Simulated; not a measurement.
**The substitutional impurity Cl_F in MgF2 (P4_2/mnm) at charge +1**

Aim: the structure, spin and electronic states of Cl_F in MgF2 (P4_2/mnm) with charge +1. The model is a cell of 72 host atoms with 1 F taken out and 1 Cl put in.

Main program and level: unnamed code; plane-wave PAW DFT, PBEsol; relaxation and single points of a defect supercell at fixed charge in a uniform background.

### 1. The structure

The cell holds 72 atoms: 24 Mg, 47 F and 1 Cl. Its edges and angles: a = 9.279 Å, b = 9.279 Å, c = 9.191 Å, α = 90.0°, β = 90.0°, γ = 90.0°. It derives from MgF2 (space group P4_2/mnm). Nearest the centre at fractional (0.402, 0.598, 0.500): Cl28 at 0.00 Å, Mg25 at 1.99 Å, Mg62 at 2.00 Å, Mg68 at 2.00 Å, F48 at 2.58 Å, F29 at 2.82 Å, F15 at 2.82 Å, F35 at 2.82 Å. The cell carries charge +1.

Known beforehand: the electronic dielectric constant, (2.03, 2.03, 2.06), and the static one, (5.73, 5.73, 4.84), from a response run on this crystal (DFPT, PBEsol) at that run's own cell.

The cell's shortest repeat is 9.2 Å.

The run is spin-polarised, with the moment locked to 1 μB.

### 2. Relaxing the atoms, PBEsol

Random displacements of about 0.05 Å break the site symmetry at the start, so that the relaxation can reach a distorted minimum if there is one. Forces are taken at one point at (¼, ¼, ¼). The cell holds 1 electron fewer than the neutral one, with a uniform background that keeps it neutral on the whole. The electron count is odd, so at least one spin is unpaired; this run locks the moment at 1 μB.

The input, qp1_M1.relax/input.yaml:

```yaml
crystal:
  lattice:
    - [9.27873723, 0.0, 0.0]
    - [0.0, 9.27873723, 0.0]
    - [0.0, 0.0, 9.19092355]
  atoms:
    - { symbol: Mg, position: [0.25, 0.25, 0.16666667] }
    - { symbol: Mg, position: [0.0, 0.0, 0.0] }
    - { symbol: F, position: [0.34826869, 0.34826869, 0.0] }
    - { symbol: F, position: [0.40173131, 0.09826869, 0.16666667] }
    - { symbol: F, position: [0.15173131, 0.15173131, 0.0] }
    - { symbol: F, position: [0.09826869, 0.40173131, 0.16666667] }
    - { symbol: Mg, position: [0.25, 0.25, 0.5] }
    - { symbol: Mg, position: [0.0, 0.0, 0.33333333] }
    - { symbol: F, position: [0.34826869, 0.34826869, 0.33333333] }
    - { symbol: F, position: [0.40173131, 0.09826869, 0.5] }
    - { symbol: F, position: [0.15173131, 0.15173131, 0.33333333] }
    - { symbol: F, position: [0.09826869, 0.40173131, 0.5] }
    - { symbol: Mg, position: [0.25, 0.25, 0.83333333] }
    - { symbol: Mg, position: [0.0, 0.0, 0.66666667] }
    - { symbol: F, position: [0.34826869, 0.34826869, 0.66666667] }
    - { symbol: F, position: [0.40173131, 0.09826869, 0.83333333] }
    - { symbol: F, position: [0.15173131, 0.15173131, 0.66666667] }
    - { symbol: F, position: [0.09826869, 0.40173131, 0.83333333] }
    - { symbol: Mg, position: [0.25, 0.75, 0.16666667] }
    - { symbol: Mg, position: [0.0, 0.5, 0.0] }
    - { symbol: F, position: [0.34826869, 0.84826869, 0.0] }
    - { symbol: F, position: [0.40173131, 0.59826869, 0.16666667] }
    - { symbol: F, position: [0.15173131, 0.65173131, 0.0] }
    - { symbol: F, position: [0.09826869, 0.90173131, 0.16666667] }
    - { symbol: Mg, position: [0.25, 0.75, 0.5] }
    - { symbol: Mg, position: [0.0, 0.5, 0.33333333] }
    - { symbol: F, position: [0.34826869, 0.84826869, 0.33333333] }
    - { symbol: Cl, position: [0.40173131, 0.59826869, 0.5] }
    - { symbol: F, position: [0.15173131, 0.65173131, 0.33333333] }
    - { symbol: F, position: [0.09826869, 0.90173131, 0.5] }
    - { symbol: Mg, position: [0.25, 0.75, 0.83333333] }
    - { symbol: Mg, position: [0.0, 0.5, 0.66666667] }
    - { symbol: F, position: [0.34826869, 0.84826869, 0.66666667] }
    - { symbol: F, position: [0.40173131, 0.59826869, 0.83333333] }
    - { symbol: F, position: [0.15173131, 0.65173131, 0.66666667] }
    - { symbol: F, position: [0.09826869, 0.90173131, 0.83333333] }
    - { symbol: Mg, position: [0.75, 0.25, 0.16666667] }
    - { symbol: Mg, position: [0.5, 0.0, 0.0] }
    - { symbol: F, position: [0.84826869, 0.34826869, 0.0] }
    - { symbol: F, position: [0.90173131, 0.09826869, 0.16666667] }
    - { symbol: F, position: [0.65173131, 0.15173131, 0.0] }
    - { symbol: F, position: [0.59826869, 0.40173131, 0.16666667] }
    - { symbol: Mg, position: [0.75, 0.25, 0.5] }
    - { symbol: Mg, position: [0.5, 0.0, 0.33333333] }
    - { symbol: F, position: [0.84826869, 0.34826869, 0.33333333] }
    - { symbol: F, position: [0.90173131, 0.09826869, 0.5] }
    - { symbol: F, position: [0.65173131, 0.15173131, 0.33333333] }
    - { symbol: F, position: [0.59826869, 0.40173131, 0.5] }
    - { symbol: Mg, position: [0.75, 0.25, 0.83333333] }
    - { symbol: Mg, position: [0.5, 0.0, 0.66666667] }
    - { symbol: F, position: [0.84826869, 0.34826869, 0.66666667] }
    - { symbol: F, position: [0.90173131, 0.09826869, 0.83333333] }
    - { symbol: F, position: [0.65173131, 0.15173131, 0.66666667] }
    - { symbol: F, position: [0.59826869, 0.40173131, 0.83333333] }
    - { symbol: Mg, position: [0.75, 0.75, 0.16666667] }
    - { symbol: Mg, position: [0.5, 0.5, 0.0] }
    - { symbol: F, position: [0.84826869, 0.84826869, 0.0] }
    - { symbol: F, position: [0.90173131, 0.59826869, 0.16666667] }
    - { symbol: F, position: [0.65173131, 0.65173131, 0.0] }
    - { symbol: F, position: [0.59826869, 0.90173131, 0.16666667] }
    - { symbol: Mg, position: [0.75, 0.75, 0.5] }
    - { symbol: Mg, position: [0.5, 0.5, 0.33333333] }
    - { symbol: F, position: [0.84826869, 0.84826869, 0.33333333] }
    - { symbol: F, position: [0.90173131, 0.59826869, 0.5] }
    - { symbol: F, position: [0.65173131, 0.65173131, 0.33333333] }
    - { symbol: F, position: [0.59826869, 0.90173131, 0.5] }
    - { symbol: Mg, position: [0.75, 0.75, 0.83333333] }
    - { symbol: Mg, position: [0.5, 0.5, 0.66666667] }
    - { symbol: F, position: [0.84826869, 0.84826869, 0.66666667] }
    - { symbol: F, position: [0.90173131, 0.59826869, 0.83333333] }
    - { symbol: F, position: [0.65173131, 0.65173131, 0.66666667] }
    - { symbol: F, position: [0.59826869, 0.90173131, 0.83333333] }
  host:
    repeats: [2, 2, 3]
    atoms:
      - { symbol: Mg, position: [0.5, 0.5, 0.5] }
      - { symbol: Mg, position: [0.0, 0.0, 0.0] }
      - { symbol: F, position: [0.69653738, 0.69653738, 0.0] }
      - { symbol: F, position: [0.80346262, 0.19653738, 0.5] }
      - { symbol: F, position: [0.30346262, 0.30346262, 0.0] }
      - { symbol: F, position: [0.19653738, 0.80346262, 0.5] }
total_charge: 1
basis:
  ecutwfc: 420
  xc_grid: 2
hamiltonian:
  xc: pbesol
  pseudopotentials: { kind: paw, paw: { folder: soft_1 }, xc_functional: pbe }
kpoints:
  mp_grid: { grid: [1, 1, 1], shift: [0.25, 0.25, 0.25] }
magnetization:
  spin_polarized: true
  initial_magnetization: 1
  spin_locking: { lock_magnetization: hard }
scf:
  occupations: { method: fixed }
  max_iter: 60
output:
  forces: true
  charged_corrections:
    epsilon: [2.03, 2.03, 2.06]
    static_epsilon: [5.73, 5.73, 4.84]
    defect_position: [0.401731, 0.598269, 0.5]
relax:
  f_tol: 0.02
  max_steps: 80
  random_displacement: { amplitude: 0.05, seed: 8617 }
checkpoint:
  write: "../qp1_M1.relax.run"
  compress: false
  write_wavefunctions: true
  write_every: 100000
```

On the command line:

```console
dft run input.yaml --threads 4 --pin off --max-ram 7536MiB --backend cpu --events-out ev --progress --plain --runs-dir out
```

Numbers of over 12 decimals in the logs are rounded to 6 here.

What it wrote:

```text
[... repeated set-up lines and file paths are left out, and long positions are rounded to six places ...]
Engine: dft, aarch64-unknown-linux-gnu
Pseudopotentials: kind: paw
Pseudopotential: Mg, paw, valence charge 10, recommended cutoff 420 eV (normal), soft_1/Mg.paw
Pseudopotential: F, paw, valence charge 7, recommended cutoff 420 eV (normal), soft_1/F.paw
Pseudopotential: Cl, paw, valence charge 7, recommended cutoff 420 eV (normal), soft_1/Cl.paw
Functional definition: PBEsol
  exchange = pbesol_x
  correlation = pbesol_c
Crystal: 72 atoms, lattice volume = 791.292 Å³
Basis set: ecut = 420 eV, 15483 PW (Γ), exchange–correlation on 128×128×128 points (8 copies of the dense FFT grid, shifted against one another)
Bands: 360, of which v1, the nominal top of the filled ones, is band 288 counted from 1 (287 counted from 0)
Symmetry: 1 space group operations
k-points: 1
Non-local potential: Mg, projectors of the file, l = 0: 3, l = 1: 2, l = 2: 1
Non-local potential: F, projectors of the file, l = 0: 2, l = 1: 2, l = 2: 1
Non-local potential: Cl, projectors of the file, l = 0: 2, l = 1: 2, l = 2: 1
PAW form: soft (Blöchl's): semilocal exchange-correlation on the pseudo side does not see the compensation charge
PAW frozen core: Mg, regenerated for the run's functional, and the local potential with it (the file was generated under x = pbe(κ = 0.804, μ = 0.219515), c = pbe(β = 0.066725))
PAW frozen core: F, regenerated for the run's functional, and the local potential with it (the file was generated under x = pbe(κ = 0.804, μ = 0.219515), c = pbe(β = 0.066725))
PAW frozen core: Cl, regenerated for the run's functional, and the local potential with it (the file was generated under x = pbe(κ = 0.804, μ = 0.219515), c = pbe(β = 0.066725))
PAW one-centre angular grid: Mg, 110 points (default); XC on 64 Gauss nodes
PAW one-centre angular grid: F, 110 points (default); XC on 64 Gauss nodes
PAW one-centre angular grid: Cl, 110 points (default); XC on 64 Gauss nodes
Initial density: superposition of atomic densities (chi_scale 0.1, normalization cell, long waves kept (reshape's long-wave potential 0.43 eV rms))
Starting moments: Σ|m| = 1 μB on 72 of 72 sites
Initial wavefunctions: pseudopotential atomic-orbital guess
Functional: x = pbesol(κ = 0.804, μ = 0.123457), c = pbesol(β = 0.046)
SCF iter   1: F=—  HF=-84718.869489 eV  |F-HF|=—  |Δ(HF+E_count)|=         —  Δρ=6.17e-2 (↑5.81e-2 ↓6.17e-2)  dr2=8.10e1  dr2_m=2.64e-1  M=1.000 μB ∫|m|=1.051 μB  β_m=0.30  ethr=3.10e-3  ⟨swp⟩=7.0  Hψ=2166  notcnv=0  defer=134
preconditioner: auto → Resta (q_TF=auto, 2.587 Å⁻¹)  ε∞=3.0  [insulator: Δε(μ)=0.166 eV  Ē_g=18.071 eV  n_scr=250 (ndim 8)  ℏωp=25.8 eV  f_vac=0.003  ε∞_Penn≈3.0]
spin=Collinear: Resta preconditioning applied to the charge; magnetization (m = ρ↑ − ρ↓) channel mixes plain (no charge-response kernel on spin).
SCF iter   2: F=—  HF=-84700.363629 eV  |F-HF|=—  |Δ(HF+E_count)|=    1.85e1  Δρ=3.67e-2 (↑3.43e-2 ↓3.67e-2)  dr2=3.29e1  dr2_m=9.58e-2  M=1.000 μB ∫|m|=1.054 μB  β_m=0.49  ethr=3.10e-3  ⟨swp⟩=2.0  Hψ=1304  notcnv=0  defer=140
SCF iter   3: F=—  HF=-84692.299088 eV  |F-HF|=—  |Δ(HF+E_count)|=    8.06e0  Δρ=3.17e-2 (↑1.30e-2 ↓3.17e-2)  dr2=1.37e1  dr2_m=1.11e0  M=1.000 μB ∫|m|=1.151 μB  β_m=0.49  ethr=3.10e-3  ⟨swp⟩=3.0  Hψ=1309  notcnv=0  defer=139
SCF iter   4: F=—  HF=-84690.762328 eV  |F-HF|=—  |Δ(HF+E_count)|=    1.54e0  Δρ=1.56e-2 (↑7.22e-3 ↓1.56e-2)  dr2=3.84e0  dr2_m=2.82e-1  M=1.000 μB ∫|m|=1.135 μB  β_m=0.50  ethr=2.39e-3  ⟨swp⟩=2.0  Hψ=1157  notcnv=0  defer=139
SCF iter   5: F=—  HF=-84690.247554 eV  |F-HF|=—  |Δ(HF+E_count)|=   5.15e-1  Δρ=1.00e-2 (↑4.10e-3 ↓1.00e-2)  dr2=1.43e0  dr2_m=1.22e-1  M=1.000 μB ∫|m|=1.097 μB  β_m=0.47  ethr=6.67e-4  ⟨swp⟩=2.0  Hψ=1156  notcnv=0  defer=139
SCF iter   6: F=—  HF=-84690.079875 eV  |F-HF|=—  |Δ(HF+E_count)|=   1.68e-1  Δρ=7.27e-3 (↑2.17e-3 ↓7.27e-3)  dr2=7.03e-1  dr2_m=9.10e-2  M=1.000 μB ∫|m|=1.101 μB  β_m=0.48  ethr=2.49e-4  ⟨swp⟩=3.0  Hψ=883  notcnv=0  defer=140
SCF iter   7: F=—  HF=-84690.029533 eV  |F-HF|=—  |Δ(HF+E_count)|=   5.03e-2  Δρ=3.35e-3 (↑1.04e-3 ↓3.35e-3)  dr2=1.22e-1  dr2_m=2.04e-2  M=1.000 μB ∫|m|=1.083 μB  β_m=0.59  ethr=1.22e-4  ⟨swp⟩=2.0  Hψ=772  notcnv=0  defer=141
SCF iter   8: F=—  HF=-84690.030975 eV  |F-HF|=—  |Δ(HF+E_count)|=   1.44e-3  Δρ=2.17e-3 (↑1.06e-3 ↓2.17e-3)  dr2=6.43e-2  dr2_m=4.98e-3  M=1.000 μB ∫|m|=1.082 μB  β_m=0.51  ethr=2.12e-5  ⟨swp⟩=3.0  Hψ=899  notcnv=0  defer=141
SCF iter   9: F=—  HF=-84690.025931 eV  |F-HF|=—  |Δ(HF+E_count)|=   5.04e-3  Δρ=8.22e-4 (↑2.99e-4 ↓8.22e-4)  dr2=8.07e-3  dr2_m=9.91e-4  M=1.000 μB ∫|m|=1.081 μB  β_m=0.54  ethr=1.12e-5  ⟨swp⟩=3.0  Hψ=1043  notcnv=0  defer=141
SCF iter  10: F=—  HF=-84690.028212 eV  |F-HF|=—  |Δ(HF+E_count)|=   2.28e-3  Δρ=4.10e-4 (↑1.94e-4 ↓4.10e-4)  dr2=2.19e-3  dr2_m=1.72e-4  M=1.000 μB ∫|m|=1.081 μB  β_m=0.52  ethr=1.40e-6  ⟨swp⟩=2.0  Hψ=1017  notcnv=0  defer=141
SCF iter  11: F=—  HF=-84690.028419 eV  |F-HF|=—  |Δ(HF+E_count)|=   2.07e-4  Δρ=2.80e-4 (↑7.89e-5 ↓2.80e-4)  dr2=8.21e-4  dr2_m=1.44e-4  M=1.000 μB ∫|m|=1.082 μB  β_m=0.57  ethr=3.80e-7  ⟨swp⟩=2.0  Hψ=899  notcnv=0  defer=141
[...]
relax step   1: F+E_penalty+E_count = -84690.02854077 eV  Δ(F+E_penalty+E_count) = +0.000e0 eV  max|allowed force component| = 4.490e0 eV/Å  Δτ_max = 0.0000 Å  (16 SCF iters, dr2 threshold 1.00e-5 eV, accepted)
[...]
relax step   2: F+E_penalty+E_count = -84692.12807332 eV  Δ(F+E_penalty+E_count) = -2.100e0 eV  max|allowed force component| = 2.019e0 eV/Å  Δτ_max = 0.1965 Å  (12 SCF iters, dr2 threshold 1.00e-4 eV, accepted)
relax step   3: F+E_penalty+E_count = -84693.19153918 eV  Δ(F+E_penalty+E_count) = -1.063e0 eV  max|allowed force component| = 2.627e-1 eV/Å  Δτ_max = 0.2000 Å  (8 SCF iters, dr2 threshold 1.00e-4 eV, accepted)
relax step   4: F+E_penalty+E_count = -84693.21767054 eV  Δ(F+E_penalty+E_count) = -2.613e-2 eV  max|allowed force component| = 4.707e-2 eV/Å  Δτ_max = 0.0316 Å  (7 SCF iters, dr2 threshold 4.31e-6 eV, accepted)
[...]
relax step   5: F+E_penalty+E_count = -84693.21936183 eV  Δ(F+E_penalty+E_count) = -1.691e-3 eV  max|allowed force component| = 1.894e-2 eV/Å  Δτ_max = 0.0108 Å  (8 SCF iters, accepted)
NSCF: frozen V_eff on 1 k-points
the band table was solved once a step of the walk had ended and its energy, with any forces and stress, was formed, with the checks that follow a solve (3013 applications of the Hamiltonian). They found nothing against the state; [...]
SCF converged after 8 iterations
Stability checked in part: among states of this total moment the steps that led to this state did not find it unstable. No probe was made; neither looks for a lower state of another moment (fixed_total_moment; see scf.lower_state_search)
Magnetization: 1.0000 μB (288.0000 up, 287.0000 down)
Absolute magnetization: 1.0779 μB (∫|ρ↑−ρ↓|, with the PAW one-centre terms)
Spin contamination: 0.0014 ħ² per cell (⟨S²⟩ above its minimum at these occupations)
Per-site moments (μB) at R_I (Å): [(6.298952649448507e-5, 0.819797), (-2.97625000805157e-5, 0.820435), (0.000930803, 0.819460), [... 69 left out ...]
Free energy (F): -84693.219362 eV
Harris-Foulkes:  -84693.219362 eV  (|F-HF|=1.79e-9)
Internal energy: -84693.219362 eV  (E = F + TS)
E sigma→0 (E₀):  -84693.219362 eV
Fermi energy:    2.308261 (↑ 2.305601, ↓ 2.308261) eV
--- Per-component energies (eV) ---
  E_band       = -9781.928787
  E_kinetic    = 11197.723616
  E_local      = -65982.635248  (includes V_loc(G=0)·N_el)
  E_nonlocal   = 8830.965256
  E_hartree    = 23091.910792
  E_xc         = -4331.731438
  E_vxc        = -5573.761869  (∫ρ·V_xc dr)
  E_paw        = -16915.465184  (= ΣΔE_a)
  E_vpaw       = -4438.069684  (= ΣTr[D̂ρ^β])
  E_aug_tail   = 0.029640  (compensation charges beyond the density's cutoff)
  E_ewald      = -40587.502730
  E_core_change = 3.485933  (= ΣΔE_core)
  E_smearing   = -0.000000  (= −TS)
  E_closure    = -0.000000  (closes the sum)
  E_deformation_potential = 12.995979  (in the stress; not in F)
  Σ components = -84693.219362   (vs F -84693.219362, Δ=0.00e0)
--- Forces (eV/Å), atoms counted from 1 ---
  atom   1  Mg     0.00748723    -0.00029454    -0.01303620
  atom   2  Mg    -0.00326183    -0.00812000    -0.00333296
  [... 12 atoms left out ...]
  atom  15  F     -0.00285537    -0.00116372    -0.00554309
  [... 9 atoms left out ...]
  atom  25  Mg    -0.00380141     0.00020242     0.00126868
  [... 2 atoms left out ...]
  atom  28  Cl     0.01159169    -0.00848196     0.00310792
  atom  29  F     -0.00519032    -0.00143740     0.00002008
  [... 3 atoms left out ...]
  atom  33  F     -0.00147994     0.00948749    -0.00328559
  [... 1 atom left out ...]
  atom  35  F     -0.00353174    -0.00200281    -0.00189709
  [... 12 atoms left out ...]
  atom  48  F      0.00416047    -0.00506896    -0.00095443
  [... 13 atoms left out ...]
  atom  62  Mg    -0.00610106     0.00672023    -0.01097312
  [... 5 atoms left out ...]
  atom  68  Mg    -0.00400739     0.00738106     0.01227339
  [... 2 atoms left out ...]
  atom  71  F      0.00155806    -0.00140282    -0.00707953
  [... 1 atom left out ...]
  max |Σ_I F_I| component: 2.78e-5 eV/Å
--- Charged-cell corrections in eV (Makov–Payne, q = +1.000 e, ε = [5.730, 5.730, 4.840]) ---
  F (periodic)     = -84693.219362  (uncorrected; the corrections below are reported, never added to it)
  E_corr1          = +0.406973  (monopole, q²α_M/2ε̄L, of the cell on which ε is isotropic)
  F Makov-Payne    = -84692.812389  (F + E_corr1; no measured alignment; for a localised charge, not one spread in a band: unchecked)
  no potential alignment in this run, which stands beside a crystal: run the host's input off dft write-host-input, and read the two finished runs by dft place-levels (neither reads a slab, a wire or a sheet, whose cell leaves a vacuum)
--- Band table (eV) ---
  k-point 0 ↑: bands = ["-68.3785", "-68.3774", "-68.3325", "-68.0891", [... 352 left out ...] "17.9108", "17.9709", "18.0088", "18.0251"]
  k-point 0 ↓: bands = ["-68.3793", "-68.3781", "-68.3335", "-68.0892", [... 352 left out ...] "17.9178", "17.9767", "18.0128", "18.0321"]
--- Relaxed structure (5 steps of the walk, 5 accepted, 0 SCFs on fresh bases) ---
  F+E_penalty+E_count = -84693.21936183 eV   max|allowed force component| = 1.894e-2 eV/Å
  atoms:
    - { symbol: Mg, position: [0.249050, 0.249991, 0.165486] }
    - { symbol: Mg, position: [0.004586, -0.004209, 6.029811493143108e-5] }
    [... 12 atoms left out ...]
    - { symbol: F, position: [0.354728, 0.346627, 0.665306] }
    [... 9 atoms left out ...]
    - { symbol: Mg, position: [0.219099, 0.781111, 0.500068] }
    [... 2 atoms left out ...]
    - { symbol: Cl, position: [0.394219, 0.605610, 0.499915] }
    - { symbol: F, position: [0.144363, 0.660210, 0.335932] }
    [... 3 atoms left out ...]
    - { symbol: F, position: [0.340226, 0.855541, 0.664162] }
    [... 1 atom left out ...]
    - { symbol: F, position: [0.144886, 0.659721, 0.664051] }
    [... 12 atoms left out ...]
    - { symbol: F, position: [0.603004, 0.397458, 0.500040] }
    [... 13 atoms left out ...]
    - { symbol: Mg, position: [0.521796, 0.478010, 0.317041] }
    [... 5 atoms left out ...]
    - { symbol: Mg, position: [0.522322, 0.478679, 0.682962] }
    [... 2 atoms left out ...]
    - { symbol: F, position: [0.654394, 0.645769, 0.665889] }
    [... 1 atom left out ...]
```

It took 3 min on 4 threads of Arm Neoverse V1, shared host; peak memory 3.1 GiB.

Relaxation path:

| step | energy less that of the first step (eV) | largest force component (eV/Å) |
| --- | --- | --- |
| 1 | 0.0000 | 4.4899 |
| 2 | -2.0995 | 2.0190 |
| 3 | -3.1630 | 0.2627 |
| 4 | -3.1891 | 0.0471 |
| 5 | -3.1908 | 0.0189 |

The atoms that moved most (Å, from the sites as typed, ahead of the random displacement, the mean shift of all atoms taken out):

| atom | dx | dy | dz | length |
| --- | --- | --- | --- | --- |
| Mg25 | -0.287 | 0.286 | 0.000 | 0.405 |
| Mg62 | 0.202 | -0.206 | -0.150 | 0.326 |
| Mg68 | 0.207 | -0.200 | 0.149 | 0.324 |
| F30 | -0.166 | 0.167 | 0.000 | 0.235 |
| F42 | 0.071 | -0.070 | -0.141 | 0.172 |
| F54 | 0.070 | -0.070 | 0.140 | 0.171 |
| Mg14 | -0.069 | 0.072 | 0.037 | 0.106 |
| Mg8 | -0.071 | 0.070 | -0.037 | 0.106 |

The largest force component ends at 0.0189 eV/Å, within the tolerance of 0.02 eV/Å. The energy fell by 3.19 eV, counted from the randomly displaced start.

Neighbours of Cl28 at the end:

| atom | distance (Å) |
| --- | --- |
| Mg25 | 2.300 |
| Mg62 | 2.372 |
| Mg68 | 2.373 |
| F48 | 2.736 |
| F27 | 2.805 |
| F35 | 2.807 |
| F29 | 2.811 |
| F33 | 2.812 |
| F15 | 2.867 |
| F65 | 2.871 |

(Continued in part 2 of 2.)

[Logs are printed without paths, hosts, clocks, repeated set-up lines and the standing remarks that a program may print on its own settings, such as how far it seeks lower states.]

[Hosts, paths, dates, database ids (printed as entryN), source tags and the programs' standing remarks are cut or masked in the printed files.]

[A defect's name tells the site on which it was built; relaxed atoms can leave that site.]

[For some hosts the program warned that the k-mesh of the response run may be too coarse for force constants and the static dielectric constant; such warnings are not shown here.]
